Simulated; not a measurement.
**The self-interstitial Br_i (8-fold void) in KBr (Fm-3m) at charge 0**

How does the lattice of KBr (Fm-3m) respond to Br_i (8-fold void) at charge 0, and which states lie at the filling edge? The model is a cell of 54 host atoms with 1 Br put in.

Calculated with an electronic-structure code; plane-wave PAW DFT, PBEsol and HSE06; relaxation and single points of a defect supercell.

This is a report of a sequence of runs, with most program output left out.

In doubt: a hybrid run on one k-point (steps 3, 4), which bears on gaps, levels and energies.

## Step 1: Starting point

The cell holds 55 atoms: 27 K and 28 Br. Cell: a = 13.895 Å, b = 13.895 Å, c = 13.895 Å, α = 60.0°, β = 60.0°, γ = 60.0°. It derives from KBr (space group Fm-3m). Nearest the centre at fractional (0.083, 0.750, 0.750): Br55 at 0.00 Å, Br54 at 2.84 Å, K17 at 2.84 Å, K13 at 2.84 Å, Br12 at 2.84 Å, Br16 at 2.84 Å, K5 at 2.84 Å, K35 at 2.84 Å.

Coordinates:

```xyz
55
Lattice="0.0000 9.8249 9.8249 9.8249 0.0000 9.8249 9.8249 9.8249 0.0000" Properties=species:S:1:pos:R:3 pbc="T T T"
K     0.0000    0.0000    0.0000
Br    3.2750    3.2750    3.2750
K     3.2750    3.2750    0.0000
Br    6.5499    6.5499    3.2750
K     6.5499    6.5499    0.0000
Br    9.8249    9.8249    3.2750
K     3.2750    0.0000    3.2750
Br    6.5499    3.2750    6.5499
K     6.5499    3.2750    3.2750
Br    9.8249    6.5499    6.5499
K     9.8249    6.5499    3.2750
Br   13.0999    9.8249    6.5499
K     6.5499    0.0000    6.5499
Br    9.8249    3.2750    9.8249
K     9.8249    3.2750    6.5499
Br   13.0999    6.5499    9.8249
K    13.0999    6.5499    6.5499
Br   16.3748    9.8249    9.8249
K     0.0000    3.2750    3.2750
Br    3.2750    6.5499    6.5499
K     3.2750    6.5499    3.2750
Br    6.5499    9.8249    6.5499
K     6.5499    9.8249    3.2750
Br    9.8249   13.0999    6.5499
K     3.2750    3.2750    6.5499
Br    6.5499    6.5499    9.8249
K     6.5499    6.5499    6.5499
Br    9.8249    9.8249    9.8249
K     9.8249    9.8249    6.5499
Br   13.0999   13.0999    9.8249
K     6.5499    3.2750    9.8249
Br    9.8249    6.5499   13.0999
K     9.8249    6.5499    9.8249
Br   13.0999    9.8249   13.0999
K    13.0999    9.8249    9.8249
Br   16.3748   13.0999   13.0999
K     0.0000    6.5499    6.5499
Br    3.2750    9.8249    9.8249
K     3.2750    9.8249    6.5499
Br    6.5499   13.0999    9.8249
K     6.5499   13.0999    6.5499
Br    9.8249   16.3748    9.8249
K     3.2750    6.5499    9.8249
Br    6.5499    9.8249   13.0999
K     6.5499    9.8249    9.8249
Br    9.8249   13.0999   13.0999
K     9.8249   13.0999    9.8249
Br   13.0999   16.3748   13.0999
K     6.5499    6.5499   13.0999
Br    9.8249    9.8249   16.3748
K     9.8249    9.8249   13.0999
Br   13.0999   13.0999   16.3748
K    13.0999   13.0999   13.0999
Br   16.3748   16.3748   16.3748
Br   14.7373    8.1874    8.1874
```

Screening for the image-charge correction: ε∞ = 2.62, ε0 = 5.31, from a response run on this crystal (DFPT, PBEsol) at that run's own cell.

The cell's shortest repeat is 13.9 Å.

The run is spin-polarised, with the moment locked to 1 μB.

## Step 2: Relaxing the atoms, PBEsol

Random displacements of about 0.05 Å break the site symmetry at the start, so that the relaxation can reach a distorted minimum if there is one. Forces are taken at one point at (¼, ¼, ¼). The electron count is odd, so at least one spin is unpaired; this run locks the moment at 1 μB.

A first try with fixed occupations did not converge (100 cycles in all, 4.6 min). This run has a Fermi–Dirac width of 0.01 eV.

q0_M1.relax_smeared/input.yaml reads:

```yaml
crystal:
  lattice:
    - [0.0, 3.27496591, 3.27496591]
    - [3.27496591, 0.0, 3.27496591]
    - [3.27496591, 3.27496591, 0.0]
  atoms:
    - { symbol: K, position: [0.0, 0.0, 0.0] }
    - { symbol: Br, position: [0.5, 0.5, 0.5] }
  supercell: [3, 3, 3]
  defects: [{ interstitial: { symbol: Br, position: [0.083333, 0.75, 0.75] } }]
basis:
  ecutwfc: 420
  xc_grid: 2
hamiltonian:
  xc: pbesol
  pseudopotentials: { kind: paw, paw: { folder: soft_1 }, xc_functional: pbe }
kpoints:
  mp_grid: { grid: [1, 1, 1], shift: [0.25, 0.25, 0.25] }
magnetization:
  spin_polarized: true
  initial_magnetization: 1
  spin_locking: { lock_magnetization: hard }
scf:
  occupations: { method: fermi_dirac, width: 0.01 }
  max_iter: 100
output:
  forces: true
  charged_corrections:
    epsilon: 2.62
    static_epsilon: 5.31
    defect_position: [0.083333, 0.75, 0.75]
relax:
  f_tol: 0.02
  max_steps: 60
  random_displacement: { amplitude: 0.05, seed: 2000 }
checkpoint:
  write: "../q0_M1.relax_smeared.run"
  compress: false
  write_wavefunctions: true
  write_every: 100000
```

The run is started by

```sh
> dft run input.yaml --threads 4 --pin off --max-ram 14131MiB --backend cpu --events-out ev --progress --plain --runs-dir out
```

Run time: 9.9 min. Hardware: 4 threads of Arm Neoverse V2, shared host; peak memory 5.2 GiB; 39 min of CPU time.

Relaxation path:

```csv
step,energy less that of the first step (eV),largest force component (eV/Å)
1,0.0000,1.1319
2,-1.0975,0.5543
3,-1.6928,0.4551
4,-1.8279,0.2216
5,-1.9031,0.0981
6,-1.9570,0.0660
7,-1.9929,0.0733
8,-2.0202,0.0701
9,-2.0403,0.0935
10,-2.0539,0.0818
11,-2.0621,0.0108
12,-2.0621,0.0108
13,-2.0625,0.0153
```

The atoms that moved most (Å, from the sites as typed, ahead of the random displacement, the mean shift of all atoms taken out):

```
atom      dx      dy      dz  length
Br55  -0.407  -1.609   0.406   1.709
Br16  -0.786   0.032   0.785   1.111
 K17  -0.281   0.028  -0.489   0.565
  K5   0.489   0.032   0.281   0.565
 K21   0.113   0.031   0.354   0.373
 K33  -0.354   0.029  -0.113   0.373
Br54   0.189   0.030  -0.189   0.269
  K3   0.052   0.233  -0.053   0.244
```

The largest force component ends at 0.0153 eV/Å, within the tolerance of 0.02 eV/Å. The energy fell by 2.06 eV, counted from the randomly displaced start.

Neighbours of Br55 at the end:

| atom | distance (Å) |
| --- | --- |
| Br16 | 2.851 |
| K5 | 2.950 |
| K17 | 2.950 |
| Br54 | 3.158 |
| K35 | 3.493 |
| K3 | 3.493 |
| Br40 | 4.091 |
| Br52 | 4.093 |
| Br12 | 4.095 |
| Br18 | 4.097 |

## Step 3: Relaxing the atoms, HSE06

A change of functional changes the forces, most of all where a carrier localises, so the structure is relaxed again under HSE06.

The sampling is now the zone centre alone.

q0_M1.hrelax/input.yaml reads:

```yaml
crystal:
  checkpoint: "../q0_M1.relax_smeared.run"
  host: checkpoint
basis:
  ecutwfc: 420
  xc_grid: 2
hamiltonian:
  xc: hse06
  pseudopotentials: { kind: paw, paw: { folder: soft_1 } }
kpoints:
  mp_grid: { grid: [1, 1, 1] }
magnetization:
  spin_polarized: true
  initial_magnetization: 1
  spin_locking: { lock_magnetization: hard }
scf:
  occupations: { method: fermi_dirac, width: 0.01 }
  max_iter: 100
output:
  forces: true
  charged_corrections:
    epsilon: 2.62
    static_epsilon: 5.31
    defect_position: [0.083333, 0.75, 0.75]
relax:
  f_tol: 0.03
  max_steps: 40
  escape_saddle: false
checkpoint:
  read: "../q0_M1.relax_smeared.run"
  write: "../q0_M1.hrelax.run"
  compress: false
  write_wavefunctions: true
  write_every: 100000
```

It took 13 min on 4 threads; peak memory 4.4 GiB; 51 min of CPU time.

Relaxation path:

| step | energy less that of the first step (eV) | largest force component (eV/Å) |
| --- | --- | --- |
| 1 | 0.0000 | 0.1705 |
| 2 | -0.0094 | 0.0338 |
| 3 | -0.0110 | 0.0137 |

The atoms that moved most (Å):

```
atom      dx      dy      dz  length
Br55  -0.030   0.001   0.030   0.043
 K35  -0.003   0.029   0.003   0.029
Br16   0.020  -0.001  -0.020   0.029
  K3  -0.002  -0.026   0.003   0.026
  K5   0.003  -0.002  -0.015   0.015
 K17   0.015   0.001  -0.003   0.015
 Br4  -0.010   0.000  -0.011   0.015
Br10   0.011   0.001   0.009   0.015
```

The largest force component ends at 0.0137 eV/Å, within the tolerance of 0.03 eV/Å. The energy fell by 0.01 eV.

Neighbours of Br55 at the end:

| atom | distance (Å) |
| --- | --- |
| Br16 | 2.780 |
| K17 | 2.956 |
| K5 | 2.956 |
| Br54 | 3.193 |
| K3 | 3.498 |
| K35 | 3.500 |
| Br40 | 4.097 |
| Br52 | 4.097 |
| Br12 | 4.099 |
| Br18 | 4.099 |

## Step 4: Single point on the relaxed structure

The energy is taken again at one point at (¼, ¼, ¼), on the same structure. This run also reports how far each state near the gap is spread, and the spin density at the nuclei.

The sampling is now one point at (¼, ¼, ¼).

q0_M1.hybq/input.yaml reads:

```yaml
crystal:
  checkpoint: "../q0_M1.hrelax.run"
  host: checkpoint
basis:
  ecutwfc: 420
  xc_grid: 2
hamiltonian:
  xc: hse06
  pseudopotentials: { kind: paw, paw: { folder: soft_1 } }
kpoints:
  mp_grid: { grid: [1, 1, 1], shift: [0.25, 0.25, 0.25] }
magnetization:
  spin_polarized: true
  initial_magnetization: 1
  spin_locking: { lock_magnetization: hard }
scf:
  occupations: { method: fermi_dirac, width: 0.01 }
  max_iter: 100
output:
  forces: true
  charged_corrections:
    epsilon: 2.62
    static_epsilon: 5.31
    defect_position: [0.083333, 0.75, 0.75]
  eigenvalues: true
  eigenstates: { localisation: true }
  populations: true
  efg: {}
  write_density: true
  write_potential: true
  volumetric_format: npy
checkpoint:
  read: "../q0_M1.hrelax.run"
  write: "../q0_M1.hybq.run"
  compress: false
  write_wavefunctions: false
  write_every: 100000
```

Run time: 17 min. Hardware: 4 threads; peak memory 7.2 GiB.

Under HSE06 at one point at (¼, ¼, ¼) the largest force component on this structure is 0.01 eV/Å.

States next to the filling edge at the first k-point, on the run's own zero (eigenstates.tsv). The participation number counts the atoms that a state is spread over, of 55; bands count from 0.

| spin | band | energy (eV) | occupation | participation | largest share on | share |
| --- | --- | --- | --- | --- | --- | --- |
| down | 213 | 0.400 | 1.00 | 23.6 | Br36 | 0.07 |
| down | 214 | 0.443 | 1.00 | 11.4 | Br55 | 0.20 |
| down | 215 | 0.473 | 1.00 | 25.8 | Br55 | 0.06 |
| down | 216 | 0.485 | 1.00 | 24.0 | Br28 | 0.07 |
| down | 217 | 0.555 | 1.00 | 4.1 | Br54 | 0.43 |
| down | 218 | 0.620 | 1.00 | 5.9 | Br55 | 0.32 |
| down | 219 | 3.599 | 0.00 | 2.9 | Br55 | 0.44 |
| down | 220 | 6.407 | 0.00 | 53.7 | K11 | 0.02 |
| down | 221 | 7.491 | 0.00 | 53.5 | K11 | 0.02 |
| down | 222 | 7.792 | 0.00 | 48.6 | K11 | 0.04 |
| down | 223 | 7.817 | 0.00 | 50.2 | K27 | 0.03 |
| up | 214 | 0.350 | 1.00 | 14.1 | Br55 | 0.15 |
| up | 215 | 0.400 | 1.00 | 24.1 | Br50 | 0.07 |
| up | 216 | 0.454 | 1.00 | 23.9 | Br36 | 0.05 |
| up | 217 | 0.476 | 1.00 | 24.9 | Br24 | 0.07 |
| up | 218 | 0.513 | 1.00 | 8.1 | Br55 | 0.24 |
| up | 219 | 1.876 | 1.00 | 3.6 | Br55 | 0.35 |
| up | 220 | 6.404 | 0.00 | 53.8 | K11 | 0.02 |
| up | 221 | 7.489 | 0.00 | 53.6 | K11 | 0.02 |
| up | 222 | 7.792 | 0.00 | 48.6 | K11 | 0.04 |
| up | 223 | 7.816 | 0.00 | 50.3 | K27 | 0.03 |
| up | 224 | 7.823 | 0.00 | 51.1 | K11 | 0.04 |

Under HSE06 at one point at (¼, ¼, ¼), the highest filled state is spin up, spread over 4 of 55 atoms, and the lowest empty one, 1.72 eV above it, is spin down, spread over 3 of 55 atoms.

Löwdin populations of the atoms near the centre, and their excess over far atoms of the same element, which can also hold differences between inequivalent host sites (the log counts sites from 0):

| atom | distance from the centre (Å) | electrons | excess |
| --- | --- | --- | --- |
| Br55 | 1.73 | 7.324 | -0.362 |
| K35 | 2.70 | 8.263 | -0.003 |
| K13 | 2.79 | 8.265 | -0.001 |
| Br12 | 2.91 | 7.689 | 0.002 |
| Br18 | 2.91 | 7.689 | 0.002 |
| Br54 | 3.03 | 7.623 | -0.063 |
| K5 | 3.28 | 8.263 | -0.003 |
| K17 | 3.28 | 8.263 | -0.003 |

The largest moments in the atoms' spheres: Br55 0.40, Br16 0.32, Br54 0.10, Br32 0.04, K21 0.00, K33 0.00 μB.

Contact couplings A = (2/3) μ0 ge μB gN μN ρs / (2S h), for each element's most abundant magnetic isotope:

```
atom  isotope  distance from the centre (Å)  contact spin density (e/Å³)  A (MHz)
Br16     79Br                          3.76                         1.94    323.5
Br55     79Br                          1.73                        0.987    164.3
Br54     79Br                          3.03                        0.937    156.0
Br32     79Br                          7.09                        0.255     42.5
Br18     79Br                          2.91                     -0.00593     -1.0
Br52     79Br                          5.42                     -0.00593     -1.0
Br12     79Br                          2.91                     -0.00590     -1.0
Br40     79Br                          5.42                     -0.00590     -1.0
  K5      39K                          3.28                      -0.0144     -0.4
 K17      39K                          3.28                      -0.0144     -0.4
```

Spin density in the bc plane at fractional x = 0.083, through the centre, with atoms of Br within 0.45 Å of it.

Ten even steps from '0' (0.00 e/Å³) to '9' (0.21 e/Å³), each cell a mean:
```
000000000000000000000000000000000000000
000000000000000000000000000000000000000
000000000000000000000000000000000000000
000000000000000000000000000000000000000
000000000000000000000000000000000000000
000000000000000000000000000000000000000
000000000000000000000000000000000000000
000000000000000000000000000000000000000
000000000000000000000000000000111100000
000000000000000000000000000000379831000
000000000000000000000000000000137852000
000000000000000000000000000000000110000
000000000000000000000000000000000000000
000000000000000000000000000000000000000
000000000000000000000000000000000000000
000000000000000000000000000000000000000
000000000000000000000000000000000000000
000000000000000000000000000000000000000
000000000000000000000000000000000000000
000000000000000000000000000000000000000
000000000000000000000000000000000000000
000000000000000000000000000000000000000
000000000000000000000000000000000000000
000000000000000000000000000000000000000
```
Columns run along b (13.9 Å), rows up along c (13.9 Å). Atoms in or near the plane, at fractional coordinates: Br at (0.83, 0.62).

Electrostatic potential energy in the bc plane at fractional x = 0.083, through the centre, with atoms of Br within 0.45 Å of it. With pseudopotentials it is smooth inside the atoms' cores, unlike the true potential.

Ten even steps from '0' (-4.7 eV) to '9' (7.4 eV), each cell a mean:
```
368999998741036899999864002579999987410
467887778875446788778887422578887788764
778886213788877888521478876778873136888
999998410479999999730158999899986203799
999999976689999999986568999999999866789
999999998889999999998889999999999998889
788999988767789999887777899999899998877
457899987642467899987544678973124798754
335789998741036789988643357871000048864
656788778875445788878876567885000005887
888887534788777888644678888899620004899
999998742479999999852368999999998667999
999999987679999999987678999999999999999
999999999889999999999888999999999888889
899999998777789999998877788999999875556
578999998643367899998764346899999874101
157999998741025799999864003689999986300
467888778875335788878887533578877788754
788987323788777888743578877788863247988
999998621489999999852258999999985125899
999999986689999999997668999999999767899
999999998889999999999988999999999988899
899999988767789999999877788999999887667
678999987532368999998764346899999976323
```
Columns run along b (13.9 Å; values clipped at the 3rd and 97th percentile), rows up along c (13.9 Å). Atoms in or near the plane, at fractional coordinates: Br at (0.83, 0.62).

Valence density in the bc plane at fractional x = 0.083, through the centre, with atoms of Br within 0.45 Å of it. It is the smooth field of the valence electrons, not physical close to the nuclei.

Ten even steps from '0' (0.0 e/Å³) to '9' (1.1 e/Å³), each cell a mean:
```
210000000013320000000001443100000000134
110012221001110001222100122100112211011
000013554210000001355320000000124542100
000001355420000001245531000000013564210
000000123321000000012321000000001233210
000000000100000000000110000000000001100
000000000000000000000000000001110000000
110000000012100000000111100024664200011
221000000013321000000012210026999731001
010011211001111001121101100013798973100
000002343210000001244310000000247763100
000001245421000000234431000000001221000
000000012221000000012221000000000000000
000000000000000000000010000000000000000
000000000000000000000000000000000001110
100000000012210000000002210000000001353
310000000013431000000002442100000000245
110012221001221001121100122100122210011
000012454210000001244321000000134532000
000001345420000000135532000000013553100
000000122211000000012321100000001222100
000000000100000000000010000000000001000
000000000000000000000000000000000000000
100000000122200000000001210000000000222
```
Columns run along b (13.9 Å), rows up along c (13.9 Å). Atoms in or near the plane, at fractional coordinates: Br at (0.83, 0.62).

From the caveats of place-levels on the HSE06 run of this state at one point at (¼, ¼, ¼), each cut to its opening words:

- charge 0 (1 μB): its displacements don't fall off away from the defect: farther atoms stand 0.092 Å off the host's places
- charge 0 (1 μB): flagged: stability check not made

## Step 5: What came out

```
charge                                                                 : 0
total moment                                                           : 1.00 μB, locked in the input
energy gained in the first finished relaxation of this state as set up : 2.06 eV, from the start as set up
largest displacement from the places given at the start (HSE06)        : 1.76 Å, counted against the far atoms
neighbours of Br55 (HSE06)                                             : Br 2.78, K 2.96, K 2.96, Br 3.19, K 3.50, K 3.50 Å
highest filled state at the first k-point                              : spin up, spread over 4 of 55 atoms
lowest empty state at the first k-point                                : 1.72 eV above it, spin down, spread over 3 of 55 atoms
largest moment in an atom's sphere                                     : 0.40 μB on Br55, 1.7 Å from the centre
largest contact hyperfine coupling                                     : 323 MHz (79Br, Br16)
```

At charge 0 the cell relaxes by 2.06 eV from its start (a figure that depends in part on that start) in its first finished relaxation; after the last one (HSE06) atoms stand up to 1.76 Å from the places given at the start; at the first k-point the highest filled state is spread over 4 of 55 atoms and the lowest empty one lies 1.72 eV above it. place-levels (HSE06) holds charge 0 at 1 μB, and puts (+1/0) at 1.76 eV and (0/−1) at 2.55 eV above the valence top, with a gap of 5.67 eV. The energy fell by 2.062 eV from the randomly displaced start; against the sites as typed, Br55 ends farthest off, by 1.71 Å, once the mean shift is taken out. Br55 ends 1.71 Å from where it was put, so the defect's name tells the start alone. Under HSE06, first to last step the energy falls by 0.011 eV; the largest move, 0.043 Å, is that of Br55. Fixed occupations did not converge here, and a width of 0.01 eV did. Keep in mind: one k-point off the zone centre stands for the whole zone.

[Logs are printed without paths, hosts, clocks, repeated set-up lines and the standing remarks that a program may print on its own settings, such as how far it seeks lower states.]

[Hosts, paths, dates, database ids (printed as entryN), source tags and the programs' standing remarks are cut or masked in the printed files.]

[A defect's name tells the site on which it was built; relaxed atoms can leave that site.]

[For some hosts the program warned that the k-mesh of the response run may be too coarse for force constants and the static dielectric constant; such warnings are not shown here.]
